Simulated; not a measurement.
# ScOF (P2_1/c): the host for defect calculations, part 3 of 3

Aim: the runs on the perfect crystal ScOF (P2_1/c) that a defect calculation needs first.

Plane-wave PAW DFT, PBEsol; single point of the host's primitive cell on a dense mesh (the session's first sound run).

So far: The structure; Primitive cell on a dense mesh; Self-consistent run; Defect free supercell relaxed from its symmetric sites.

## 5. Defect free supercell relaxed from displaced atoms

This step: plane-wave PAW DFT, PBEsol; relaxation of the defect-free supercell from random displacements, a test of the host's stability.

pristine.rattled/input.yaml

```yaml
crystal:
  lattice:
    - [-6.0530123986, 5.1244897808, 5.1408746418]
    - [4.2545133886, -5.1244897808, 5.1297128978]
    - [6.0530123986, 5.1244897808, -5.1408746418]
  atoms:
    - { symbol: Sc, position: [0.3800276225, 0.4898816905, 0.581874652] }
    - { symbol: Sc, position: [0.3800276225, 0.9898816905, 0.081874652] }
    - { symbol: Sc, position: [0.8800276225, 0.4898816905, 0.081874652] }
    - { symbol: Sc, position: [0.8800276225, 0.9898816905, 0.581874652] }
    - { symbol: Sc, position: [0.0919929615, 0.2601183095, 0.140145932] }
    - { symbol: Sc, position: [0.0919929615, 0.7601183095, 0.640145932] }
    - { symbol: Sc, position: [0.5919929615, 0.2601183095, 0.640145932] }
    - { symbol: Sc, position: [0.5919929615, 0.7601183095, 0.140145932] }
    - { symbol: Sc, position: [0.1199723775, 0.0101183095, 0.418125348] }
    - { symbol: Sc, position: [0.1199723775, 0.5101183095, 0.918125348] }
    - { symbol: Sc, position: [0.6199723775, 0.0101183095, 0.918125348] }
    - { symbol: Sc, position: [0.6199723775, 0.5101183095, 0.418125348] }
    - { symbol: Sc, position: [0.4080070385, 0.2398816905, 0.859854068] }
    - { symbol: Sc, position: [0.4080070385, 0.7398816905, 0.359854068] }
    - { symbol: Sc, position: [0.9080070385, 0.2398816905, 0.359854068] }
    - { symbol: Sc, position: [0.9080070385, 0.7398816905, 0.859854068] }
    - { symbol: O, position: [0.3790750909, 0.2778222115, 0.6449537593] }
    - { symbol: O, position: [0.3790750909, 0.7778222115, 0.1449537593] }
    - { symbol: O, position: [0.8790750909, 0.2778222115, 0.1449537593] }
    - { symbol: O, position: [0.8790750909, 0.7778222115, 0.6449537593] }
    - { symbol: O, position: [0.3671315478, 0.4721777885, 0.3512528794] }
    - { symbol: O, position: [0.3671315478, 0.9721777885, 0.8512528794] }
    - { symbol: O, position: [0.8671315478, 0.4721777885, 0.8512528794] }
    - { symbol: O, position: [0.8671315478, 0.9721777885, 0.3512528794] }
    - { symbol: O, position: [0.1209249091, 0.2221777885, 0.3550462407] }
    - { symbol: O, position: [0.1209249091, 0.7221777885, 0.8550462407] }
    - { symbol: O, position: [0.6209249091, 0.2221777885, 0.8550462407] }
    - { symbol: O, position: [0.6209249091, 0.7221777885, 0.3550462407] }
    - { symbol: O, position: [0.1328684522, 0.0278222115, 0.6487471206] }
    - { symbol: O, position: [0.1328684522, 0.5278222115, 0.1487471206] }
    - { symbol: O, position: [0.6328684522, 0.0278222115, 0.1487471206] }
    - { symbol: O, position: [0.6328684522, 0.5278222115, 0.6487471206] }
    - { symbol: F, position: [0.4931610473, 0.3008966403, 0.1349977646] }
    - { symbol: F, position: [0.4931610473, 0.8008966403, 0.6349977646] }
    - { symbol: F, position: [0.9931610473, 0.3008966403, 0.6349977646] }
    - { symbol: F, position: [0.9931610473, 0.8008966403, 0.1349977646] }
    - { symbol: F, position: [0.3341011243, 0.4491033597, 0.942264407] }
    - { symbol: F, position: [0.3341011243, 0.9491033597, 0.442264407] }
    - { symbol: F, position: [0.8341011243, 0.4491033597, 0.442264407] }
    - { symbol: F, position: [0.8341011243, 0.9491033597, 0.942264407] }
    - { symbol: F, position: [0.0068389527, 0.1991033597, 0.8650022354] }
    - { symbol: F, position: [0.0068389527, 0.6991033597, 0.3650022354] }
    - { symbol: F, position: [0.5068389527, 0.1991033597, 0.3650022354] }
    - { symbol: F, position: [0.5068389527, 0.6991033597, 0.8650022354] }
    - { symbol: F, position: [0.1658988757, 0.0508966403, 0.057735593] }
    - { symbol: F, position: [0.1658988757, 0.5508966403, 0.557735593] }
    - { symbol: F, position: [0.6658988757, 0.0508966403, 0.557735593] }
    - { symbol: F, position: [0.6658988757, 0.5508966403, 0.057735593] }
basis:
  ecutwfc: 520
  xc_grid: 2
hamiltonian:
  xc: pbesol
kpoints:
  mp_grid: { grid: [1, 1, 1] }
scf:
  occupations: { method: fermi_dirac, width: 0.01 }
  max_iter: 80
output:
  forces: true
relax:
  f_tol: 0.01
  max_steps: 120
  random_displacement: { amplitude: 0.08, seed: 57 }
checkpoint:
  write: "../pristine.rattled.run"
  compress: false
  write_wavefunctions: false
  write_every: 100000
```

Launch:

```
dft run input.yaml --threads 4 --pin off --max-ram 7536MiB --backend cpu --events-out ev --progress --plain --runs-dir out
```

Numbers of over 12 decimals in the logs are rounded to 6 here.

What it wrote:

```text
[...]
Crystal: 48 atoms, lattice volume = 542.398 Å³
Basis set: ecut = 520 eV, 14615 PW (Γ), exchange–correlation on 144×128×144 points (8 copies of the dense FFT grid, shifted against one another)
Bands: 240, of which v1, the nominal top of the filled ones, is band 192 counted from 1 (191 counted from 0)
Symmetry: 1 space group operations
k-points: 1
[...]
SCF iter   1: F=—  HF=-55658.611603 eV  |F-HF|=—  |Δ(HF+E_count)|=         —  Δρ=1.62e-2  dr2=1.09e0  ethr=1.77e-3  ⟨swp⟩=5.0  Hψ=880  notcnv=0  defer=27
[...]
SCF iter   8: F=-55658.341324 eV  HF=-55658.341324 eV  |F-HF|=2.95e-7  |Δ(HF+E_count)|=   1.25e-6  Δρ=9.32e-6  dr2=5.84e-7  ethr=6.51e-10  ⟨swp⟩=2.0  Hψ=734  notcnv=0
SCF 1 converged in 8 iterations: F = -55658.341324 eV  dr2 = 5.84e-7
[...]
relax step   1: F+E_penalty+E_count = -55658.34132382 eV  Δ(F+E_penalty+E_count) = +0.000e0 eV  max|allowed force component| = 2.368e0 eV/Å  Δτ_max = 0.0000 Å  (8 SCF iters, dr2 threshold 2.50e-6 eV, accepted)
[...]
relax step   2: F+E_penalty+E_count = -55659.88820400 eV  Δ(F+E_penalty+E_count) = -1.547e0 eV  max|allowed force component| = 7.181e-1 eV/Å  Δτ_max = 0.1164 Å  (7 SCF iters, dr2 threshold 1.00e-4 eV, accepted)
relax step   3: F+E_penalty+E_count = -55660.26931140 eV  Δ(F+E_penalty+E_count) = -3.811e-1 eV  max|allowed force component| = 3.851e-2 eV/Å  Δτ_max = 0.0905 Å  (6 SCF iters, dr2 threshold 3.22e-5 eV, accepted)
SCF iter   1: F=—  HF=-55660.272324 eV  |F-HF|=—  |Δ(HF+E_count)|=         —  Δρ=1.25e-3  dr2=4.14e-3  ethr=1.48e-5  ⟨swp⟩=3.0  Hψ=416  notcnv=0  defer=39
[...]
SCF iter   7: F=-55660.271519 eV  HF=-55660.271519 eV  |F-HF|=7.83e-9  |Δ(HF+E_count)|=   2.88e-8  Δρ=1.77e-6  dr2=1.70e-8  ethr=2.60e-11  ⟨swp⟩=4.0  Hψ=649  notcnv=0
SCF 4 converged in 7 iterations: F = -55660.271519 eV  dr2 = 1.70e-8
relax step   4: F+E_penalty+E_count = -55660.27151935 eV  Δ(F+E_penalty+E_count) = -2.208e-3 eV  max|allowed force component| = 3.703e-3 eV/Å  Δτ_max = 0.0185 Å  (7 SCF iters, accepted)
SCF converged after 7 iterations
Free energy (F): -55660.271519 eV
[...]
Internal energy: -55660.271519 eV  (E = F + TS)
E sigma→0 (E₀):  -55660.271519 eV
Fermi energy:    9.763948 eV
[...]
--- Forces (eV/Å), atoms counted from 1 ---
  atom   1  Sc     0.00341801    -0.00020442     0.00064150
  atom   2  Sc     0.00356559    -0.00024738     0.00147098
  atom   3  Sc     0.00365228    -0.00043999     0.00108652
  atom   4  Sc     0.00311316    -0.00012688     0.00143773
  atom   5  Sc    -0.00307751    -0.00004662    -0.00080418
  atom   6  Sc    -0.00308351    -0.00068245    -0.00140152
  atom   7  Sc    -0.00338511     0.00015968    -0.00151815
  atom   8  Sc    -0.00370309    -0.00068986    -0.00100841
  atom   9  Sc    -0.00314802    -0.00016710    -0.00133634
  atom  10  Sc    -0.00315825     0.00034814    -0.00114715
  atom  11  Sc    -0.00358905     0.00016148    -0.00142331
  atom  12  Sc    -0.00307767     0.00052490    -0.00074847
  atom  13  Sc     0.00323854     0.00037198     0.00066143
  atom  14  Sc     0.00319816    -0.00014807     0.00127791
  atom  15  Sc     0.00349622     0.00032834     0.00129935
  atom  16  Sc     0.00303449     0.00042806     0.00131624
  atom  17  O      0.00044523     0.00080571     0.00062860
  atom  18  O      0.00054868     0.00093407     0.00067503
  atom  19  O      0.00079224     0.00051618     0.00083736
  atom  20  O      0.00136605     0.00079902     0.00045443
  atom  21  O     -0.00093412     0.00018970    -0.00023162
  atom  22  O     -0.00096156     0.00071579    -0.00059578
  atom  23  O     -0.00062146     0.00051890    -0.00039783
  atom  24  O     -0.00123929     0.00102199    -0.00022439
  atom  25  O     -0.00129926     0.00001437    -0.00048244
  atom  26  O     -0.00025840    -0.00052530    -0.00055962
  atom  27  O     -0.00090776    -0.00041696    -0.00051008
  atom  28  O     -0.00050869    -0.00051619    -0.00011128
  atom  29  O      0.00061665    -0.00049577     0.00094642
  atom  30  O      0.00138309    -0.00046387     0.00072460
  atom  31  O      0.00034321    -0.00042222     0.00033465
  atom  32  O      0.00095663    -0.00015129     0.00052823
  atom  33  F      0.00067149     0.00095515    -0.00079297
  atom  34  F      0.00159283     0.00005505    -0.00125207
  atom  35  F      0.00129317    -0.00087079    -0.00167018
  atom  36  F      0.00155424    -0.00017270    -0.00165591
  atom  37  F     -0.00088147     0.00072100     0.00104011
  atom  38  F     -0.00159025     0.00010081     0.00141139
  atom  39  F     -0.00071701     0.00070681     0.00118372
  atom  40  F     -0.00096720     0.00024873     0.00061175
  atom  41  F     -0.00116211     0.00004101     0.00159290
  atom  42  F     -0.00095146    -0.00061161     0.00057126
  atom  43  F     -0.00130291    -0.00041892     0.00165907
  atom  44  F     -0.00110495    -0.00100620     0.00061727
  atom  45  F      0.00090822    -0.00014344    -0.00108015
  atom  46  F      0.00091800    -0.00015711    -0.00166072
  atom  47  F      0.00054461    -0.00073174    -0.00104090
  atom  48  F      0.00096640    -0.00076566    -0.00129383
  max |Σ_I F_I| component: 6.12e-5 eV/Å
--- Relaxed structure (4 steps of the walk, 4 accepted, 0 SCFs on fresh bases) ---
  F+E_penalty+E_count = -55660.27151935 eV   max|allowed force component| = 3.703e-3 eV/Å
  atoms:
    - { symbol: Sc, position: [0.381167, 0.491704, 0.582802] }
    - { symbol: Sc, position: [0.381143, 0.991679, 0.082782] }
    - { symbol: Sc, position: [0.881172, 0.491694, 0.082795] }
    - { symbol: Sc, position: [0.881151, 0.991680, 0.582796] }
    - { symbol: Sc, position: [0.093095, 0.261716, 0.140885] }
    - { symbol: Sc, position: [0.093116, 0.761737, 0.640883] }
    - { symbol: Sc, position: [0.593103, 0.261737, 0.640891] }
    - { symbol: Sc, position: [0.593102, 0.761739, 0.140902] }
    - { symbol: Sc, position: [0.121266, 0.011740, 0.419054] }
    - { symbol: Sc, position: [0.121261, 0.511728, 0.919039] }
    - { symbol: Sc, position: [0.621269, 0.011746, 0.919056] }
    - { symbol: Sc, position: [0.621240, 0.511712, 0.419028] }
    - { symbol: Sc, position: [0.409320, 0.241704, 0.860953] }
    - { symbol: Sc, position: [0.409307, 0.741684, 0.360956] }
    - { symbol: Sc, position: [0.909310, 0.241688, 0.360951] }
    - { symbol: Sc, position: [0.909314, 0.741686, 0.860936] }
    - { symbol: O, position: [0.380491, 0.280030, 0.646221] }
    - { symbol: O, position: [0.380479, 0.780021, 0.146220] }
    - { symbol: O, position: [0.880488, 0.280013, 0.146214] }
    - { symbol: O, position: [0.880484, 0.779992, 0.646188] }
    - { symbol: O, position: [0.368190, 0.473396, 0.351903] }
    - { symbol: O, position: [0.368207, 0.973415, 0.851897] }
    - { symbol: O, position: [0.868202, 0.473405, 0.851890] }
    - { symbol: O, position: [0.868187, 0.973401, 0.351898] }
    - { symbol: O, position: [0.121916, 0.223408, 0.355629] }
    - { symbol: O, position: [0.121925, 0.723391, 0.855602] }
    - { symbol: O, position: [0.621932, 0.223422, 0.855632] }
    - { symbol: O, position: [0.621905, 0.723393, 0.355620] }
    - { symbol: O, position: [0.134219, 0.030021, 0.649948] }
    - { symbol: O, position: [0.134218, 0.529993, 0.149930] }
    - { symbol: O, position: [0.634213, 0.030029, 0.149951] }
    - { symbol: O, position: [0.634219, 0.530014, 0.649935] }
    - { symbol: F, position: [0.490866, 0.301365, 0.134769] }
    - { symbol: F, position: [0.490983, 0.801386, 0.634810] }
    - { symbol: F, position: [0.991008, 0.301397, 0.634815] }
    - { symbol: F, position: [0.990997, 0.801394, 0.134808] }
    - { symbol: F, position: [0.335422, 0.452064, 0.940965] }
    - { symbol: F, position: [0.335433, 0.952050, 0.441037] }
    - { symbol: F, position: [0.835394, 0.452022, 0.440941] }
    - { symbol: F, position: [0.835434, 0.952055, 0.940982] }
    - { symbol: F, position: [0.011456, 0.202028, 0.867032] }
    - { symbol: F, position: [0.011523, 0.702062, 0.367056] }
    - { symbol: F, position: [0.511446, 0.202020, 0.367038] }
    - { symbol: F, position: [0.511548, 0.702074, 0.867081] }
    - { symbol: F, position: [0.166989, 0.051364, 0.060840] }
    - { symbol: F, position: [0.167027, 0.551411, 0.560858] }
    - { symbol: F, position: [0.667021, 0.051398, 0.560877] }
    - { symbol: F, position: [0.667035, 0.551397, 0.060909] }
```

It took 16 s on 4 threads of AMD EPYC 7R43, shared host; peak memory 0.92 GiB; 59 s of CPU time.

Relaxation path:

```
step  energy less that of the first step (eV)  largest force component (eV/Å)
   1                                   0.0000                          2.3675
   2                                  -1.5469                          0.7181
   3                                  -1.9280                          0.0385
   4                                  -1.9302                          0.0037
```

The atoms that moved most (Å, from the sites as typed, ahead of the random displacement, the mean shift of all atoms taken out):

```
atom      dx      dy      dz  length
 F33   0.009  -0.017  -0.019   0.027
 F44  -0.009   0.017   0.018   0.027
 F42  -0.009   0.017   0.018   0.027
 F48   0.009   0.017  -0.018   0.027
 F37  -0.009  -0.017   0.018   0.027
 F39  -0.009  -0.017   0.018   0.027
 F40  -0.009  -0.017   0.018   0.026
 F47   0.009   0.017  -0.018   0.026
```

The relaxation ends 40 meV an atom lower than the displaced start, with a largest force component of 0.0037 eV/Å.

## 6. Outcome

| Property | Result |
| --- | --- |
| supercell relaxed in its symmetry less the displaced and relaxed one | 0.000 eV |
| energy an atom at the zone centre alone less that on the dense mesh | 0.003 eV |

Step 4: First to last step the energy falls by 0.004 eV; the largest move, 0.027 Å, is that of F34 and 15 other atoms alike. Step 5: The energy fell by 1.930 eV from the randomly displaced start; against the sites as typed, F33 ends farthest off, by 0.03 Å, once the mean shift is taken out. The displaced cell ends within 0.01 eV of the symmetric one relaxed in its symmetry, so no lower structure shows in this supercell. All at zero temperature.

[Logs are printed without paths, hosts, clocks, repeated set-up lines and the standing remarks that a program may print on its own settings, such as how far it seeks lower states.]

[Hosts, paths, dates, database ids (printed as entryN), source tags and the programs' standing remarks are cut or masked in the printed files.]

[Runs of the host that timed out are not shown.]

[For some hosts the program warned that the k-mesh of the response run may be too coarse for force constants and the static dielectric constant; such warnings are not always shown.]
